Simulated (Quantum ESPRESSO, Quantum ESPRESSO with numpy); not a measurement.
# Carriers in MgS, part 7 of 7

Wanted: the gap, valleys, effective masses and constant-relaxation-time transport of MgS.

Quantum ESPRESSO 7.5; DFT LDA, scalar-relativistic, plane waves, GBRV ultrasoft pseudopotentials.

So far. Step 6 (Bands along a path): The path shows a direct gap of 3.35 eV (valence top at Γ, conduction bottom at Γ). Step 9 (Curvature at the band edges): The refined gap is 3.349 eV, within a few meV of the value on the ground-state mesh.

**10. Boltzmann transport at constant relaxation time**

The bands are interpolated by star functions and summed on a fine mesh. With rigid bands and one relaxation time τ, the Seebeck coefficient is free of τ and the conductivities scale with it.

This step: DFT LDA, scalar-relativistic, plane waves, GBRV ultrasoft pseudopotentials (Quantum ESPRESSO with numpy post-processing).

Numbers from this step:

| Property | Result |
| --- | --- |
| hole density-of-states mass at 300 K | 1.61 m_e, all valleys |
| electron density-of-states mass at 300 K | 0.255 m_e, all valleys; rough where light |
| gap used | 3.349 eV |

Rigid bands, constant relaxation time; rows that the mesh does not resolve are left out; y agrees with x. Transport, by row, the first 40 of 47 rows:

```
T (K)  doping (cm^-3, + holes)  mu - E_VBM (eV)  S x (uV/K)  S z (uV/K)  sigma/tau x (1/(Ω m s))  sigma/tau z (1/(Ω m s))  kappa_e/tau x (W/(m K s))  kappa_e/tau z (W/(m K s))  S² sigma/tau x (W/(m K² s))  S² sigma/tau z (W/(m K² s))  R_H, B along z (cm³/C)  Lorenz number (1e-8 V²/K²)  conductivity mass (m_e)  minority/majority carriers  mean S with tau ~ 1/DOS (uV/K)
  300                 -1.00e21            4.275       -27.8       -39.6                  5.80e19                  6.97e19                    4.46e14                    5.25e14                      4.47e10                      1.09e11                -0.00613                        2.54                    0.455                    7.90e-74                            30.1
  300                 -3.00e20            3.891       -19.1       -18.9                  2.37e19                  2.40e19                    1.71e14                    1.74e14                       8.62e9                       8.59e9                 -0.0208                        2.41                    0.356                    7.30e-67                            -5.3
  300                 -1.00e20            3.631       -37.7       -37.3                  9.24e18                  9.38e18                    6.57e13                    6.68e13                      1.31e10                      1.31e10                 -0.0624                        2.37                    0.303                    5.10e-62                           -20.5
  300                 -3.00e19            3.478       -77.4         -77                  3.02e18                  3.12e18                    2.02e13                    2.07e13                      1.81e10                      1.85e10                  -0.208                        2.22                    0.277                    6.30e-59                           -47.4
  300                 -1.00e19            3.404      -139.3      -138.8                  1.04e18                  1.08e18                    6.42e12                    6.63e12                      2.02e10                      2.08e10                  -0.626                        2.05                    0.267                    3.30e-57                          -102.3
  300                 -3.00e18            3.355      -227.6      -226.9                  3.18e17                  3.30e17                    1.83e12                    1.90e12                      1.65e10                      1.70e10                   -2.08                        1.92                    0.262                    7.50e-56                            -184
  300                 -1.00e18            3.321      -317.5      -316.6                  1.06e17                  1.11e17                    5.98e11                    6.21e11                      1.07e10                      1.11e10                   -6.25                        1.87                    0.261                    8.30e-55                          -270.7
  300                 -1.00e17            3.259      -513.6      -512.7                  1.07e16                  1.11e16                    5.93e10                    6.15e10                       2.82e9                       2.92e9                   -62.5                        1.85                     0.26                    9.10e-53                          -465.5
  300                  1.00e17           0.1612       786.6       727.1                  9.62e14                  6.01e15                     6.88e9                    2.80e10                       5.95e8                       3.18e9                    59.6                        1.76                     1.07                    9.20e-53                           679.4
  300                  1.00e18           0.1016       588.3       528.9                  9.63e15                  6.00e16                    6.89e10                    2.80e11                       3.33e9                      1.68e10                    5.96                        1.76                     1.07                    9.20e-55                           481.2
  300                  3.00e18           0.0729         494       434.7                  2.89e16                  1.79e17                    2.07e11                    8.39e11                       7.05e9                      3.38e10                    1.99                        1.76                     1.07                    1.00e-55                             387
  300                  1.00e19           0.0407       391.4       332.6                  9.66e16                  5.87e17                    6.97e11                    2.79e12                      1.48e10                      6.49e10                   0.596                        1.79                     1.08                    8.70e-57                             285
  300                  3.00e19           0.0094         300       242.3                  2.92e17                  1.68e18                    2.14e12                    8.29e12                      2.62e10                      9.89e10                     0.2                        1.85                     1.12                    8.70e-58                           194.9
  300                  1.00e20          -0.0311       208.3       152.7                  9.84e17                  4.93e18                    7.62e12                    2.67e13                      4.27e10                      1.15e11                  0.0624                        2.03                     1.22                    5.40e-59                           105.1
  300                  3.00e20          -0.0818         148        90.7                  3.00e18                  1.14e19                    2.49e13                    7.24e13                      6.56e10                      9.40e10                  0.0261                        2.34                     1.46                    2.50e-60                            39.2
  300                  1.00e21          -0.1573       110.9        60.9                  1.05e19                  2.36e19                    7.93e13                    1.76e14                      1.29e11                      8.74e10                  0.0126                        2.51                      1.9                    4.10e-62                             1.5
  600                 -1.00e21            4.254       -51.8       -64.6                  5.77e19                  6.81e19                    9.76e14                    1.09e15                      1.55e11                      2.84e11                -0.00615                        2.76                    0.461                    3.80e-37                            48.8
  600                 -3.00e20            3.885       -38.6         -39                  2.34e19                  2.37e19                    3.35e14                    3.43e14                      3.49e10                      3.61e10                 -0.0209                        2.39                     0.36                    1.60e-33                           -11.5
  600                 -1.00e20            3.623       -73.4       -72.8                  9.09e18                  9.23e18                    1.21e14                    1.24e14                      4.90e10                      4.89e10                 -0.0626                        2.23                    0.308                    7.60e-31                           -41.4
  600                 -3.00e19            3.461      -138.6      -137.6                  2.94e18                  3.02e18                    3.59e13                    3.67e13                      5.65e10                      5.71e10                  -0.209                        2.03                    0.285                    5.80e-29                           -96.5
  600                 -1.00e19             3.37      -217.9        -217                  1.01e18                  1.04e18                    1.16e13                    1.19e13                      4.78e10                      4.88e10                  -0.626                        1.92                    0.277                    1.00e-27                          -170.6
  600                 -3.00e18            3.295      -315.6      -314.6                  3.05e17                  3.15e17                    3.42e12                    3.51e12                      3.04e10                      3.12e10                   -2.09                        1.86                    0.274                    1.40e-26                          -265.8
  600                 -1.00e18            3.234      -408.4      -407.4                  1.02e17                  1.05e17                    1.13e12                    1.16e12                      1.70e10                      1.75e10                   -6.26                        1.85                    0.273                    1.40e-25                          -357.8
  600                 -1.00e17            3.114        -606        -605                  1.02e16                  1.06e16                    1.13e11                    1.16e11                       3.75e9                       3.86e9                   -62.6                        1.84                    0.273                    1.40e-23                            -555
  600                  1.00e17           0.3936       937.7       851.3                  1.02e15                  3.50e15                    1.69e10                    4.15e10                       8.99e8                       2.54e9                    92.5                        2.26                     1.52                    1.40e-23                           781.6
  600                  1.00e18           0.2745       739.4         653                  1.02e16                  3.50e16                    1.69e11                    4.15e11                       5.59e9                      1.49e10                    9.25                        2.27                     1.52                    1.40e-25                           583.2
  600                  3.00e18           0.2176       644.9       558.5                  3.07e16                  1.05e17                    5.08e11                    1.24e12                      1.28e10                      3.27e10                    3.09                        2.27                     1.53                    1.60e-26                           488.7
  600                  1.00e19           0.1549       541.7       455.5                  1.02e17                  3.47e17                    1.69e12                    4.14e12                      3.00e10                      7.20e10                   0.928                        2.27                     1.53                    1.40e-27                           385.5
  600                  3.00e19           0.0968       448.5         363                  3.08e17                  1.02e18                    5.07e12                    1.23e13                      6.18e10                      1.35e11                   0.312                        2.29                     1.55                    1.50e-28                           292.4
  600                  1.00e20           0.0303       349.8       266.4                  1.03e18                  3.22e18                    1.68e13                    4.04e13                      1.26e11                      2.29e11                   0.096                        2.33                      1.6                    1.30e-29                           193.7
  600                  3.00e20          -0.0371       267.4       189.9                  3.12e18                  8.48e18                    4.94e13                    1.15e14                      2.23e11                      3.06e11                   0.034                        2.42                     1.72                    1.10e-30                           112.7
  600                  1.00e21          -0.1266         190       132.9                  1.06e19                  2.14e19                    1.55e14                    3.27e14                      3.84e11                      3.78e11                  0.0112                        2.48                     1.98                    6.10e-32                            51.7
  900                 -3.00e20            3.872       -61.3         -64                  2.30e19                  2.34e19                    5.12e14                    5.45e14                      8.63e10                      9.58e10                  -0.021                        2.52                    0.366                    3.50e-22                           -17.1
  900                 -1.00e20            3.607      -105.8      -105.6                  8.86e18                  9.01e18                    1.70e14                    1.76e14                      9.93e10                      1.00e11                 -0.0628                        2.15                    0.316                    3.20e-20                           -62.8
  900                 -3.00e19             3.43      -183.7      -182.7                  2.84e18                  2.91e18                    5.00e13                    5.14e13                      9.59e10                      9.71e10                  -0.209                        1.96                    0.295                    1.00e-18                          -134.6
  900                 -1.00e19            3.317      -269.2      -268.2                  9.69e17                  9.94e17                    1.64e13                    1.68e13                      7.02e10                      7.15e10                  -0.628                        1.88                    0.288                    1.30e-17                          -217.1
  900                 -3.00e18            3.214      -369.5      -368.4                  2.93e17                  3.01e17                    4.88e12                    5.00e12                      4.00e10                      4.08e10                   -2.09                        1.85                    0.286                    1.70e-16                          -316.1
  900                 -1.00e18            3.126      -463.1      -462.1                  9.79e16                  1.01e17                    1.62e12                    1.66e12                      2.10e10                      2.15e10                   -6.28                        1.84                    0.285                    1.60e-15                          -409.3
  900                 -1.00e17            2.946      -661.1        -660                  9.80e15                  1.01e16                    1.62e11                    1.66e11                       4.28e9                       4.39e9                   -62.8                        1.84                    0.285                    1.60e-13                          -607.1
  900                  1.00e17           0.6612        1023       951.2                  1.05e15                  2.45e15                    2.32e10                    5.38e10                       1.10e9                       2.22e9                    96.5                        2.44                     1.85                    1.60e-13                           857.6
```

Mean of the diagonal. Seebeck coefficient against p-type doping:

```
p-type doping (cm^-3)  300 K (μV/K)  600 K (μV/K)  900 K (μV/K)
               1.0e17           767           909           999
               1.0e18           568           711           801
               3.0e18           474           616           706
               1.0e19           372           513           603
               3.0e19           281           420           509
               1.0e20           190           322           408
               3.0e20           129           242           319
               1.0e21          94.2           171           233
```

The density of states by energy, zero at the valence-band maximum; read off at these points:

```
energy (eV)  density of states (states/eV/cell)
       -1.4                                3.59
       -1.2                                4.31
       -1.0                                5.45
       -0.8                                5.90
       -0.6                                8.16
       -0.4                                4.07
       -0.2                                1.89
        0.0                               0.076
        0.2                                   0
        0.4                                   0
        0.6                                   0
        0.8                                   0
        1.0                                   0
        1.2                                   0
        1.4                                   0
        1.6                                   0
        1.8                                   0
        2.0                                   0
        2.2                                   0
        2.4                                   0
        2.6                                   0
        2.8                                   0
        3.0                                   0
        3.2                                   0
        3.4                              0.0160
        3.6                              0.0455
        3.8                              0.0730
        4.0                               0.102
        4.2                               0.202
        4.4                               0.771
        4.6                                1.71
        4.8                                3.23
```

Settings: bands on 18×18×10 points, 1432 star functions (5 a point), sums on 108×108×60; no shift of the gap.

The thermal density-of-states mass of electrons, 0.26 mₑ, agrees with 0.25 mₑ from the curvature and the valley count.

**11. Results**

| Property | Result |
| --- | --- |
| gap | 3.349 eV, direct |
| valence-band maximum | Γ |
| conduction-band minimum | Γ |
| electron masses (mₑ) | 0.244, 0.253, 0.253 |
| hole masses (mₑ) | 0.24, 3.46, 3.46 |
| Seebeck coefficient at 300 K, n-type 1e19 cm⁻³ (x, y, z) | -139, -139, -139 µV/K |
| Seebeck coefficient at 300 K, p-type 1e19 cm⁻³ (x, y, z) | 391, 391, 333 µV/K |

In words: MgS has a direct gap of 3.35 eV at this level, from Γ to Γ, with conductivity masses of 0.25 mₑ (from the curvature) for electrons and 0.63 mₑ for holes. The conduction valley is nearly isotropic. At 1e20 cm⁻³ and 300 K the power factor over τ is larger for holes, by a factor of 5.1; equal relaxation times are assumed, which favours heavy bands. Between 1e17 and 1e18 cm⁻³ the Seebeck coefficient of holes falls by 198 µV/K, the (k/e) ln 10 = 198 µV/K a decade of a non-degenerate gas. Semilocal functionals usually give gaps that are too small, and light masses that are too light along with them.

Measured cost of this study's runs, whether or not they are used above (Quantum ESPRESSO's pw.x, LDA, MgS, 4 atoms, cutoff 45 Ry), all on 4 MPI ranks of Arm Neoverse V1, shared host:

| run | k-mesh | dense mesh | runs | wall time |
| --- | --- | --- | --- | --- |
| SCF | 6×6×4 | – | 2 | 8 to 13 s each |
| cell relaxation | 6×6×4 | – | 1 | 99 s |
| states at fixed density | 18×18×10 | 18×18×10 | 1 | 72 s |
| bands at fixed density | – | – | 4 | 8.4 to 55 s each |

Each time is that of one step. Some steps read the files of earlier runs, which need not all be listed here.

[Launcher and loader lines and one remark on files are left out of these logs.]

[Logs are printed without paths, hosts, clocks, repeated set-up lines and the standing remarks that a program may print on its own settings, such as how far it seeks lower states.]

[Hosts, paths, dates, database ids (printed as entryN), source tags and the programs' standing remarks are cut or masked in the printed files.]
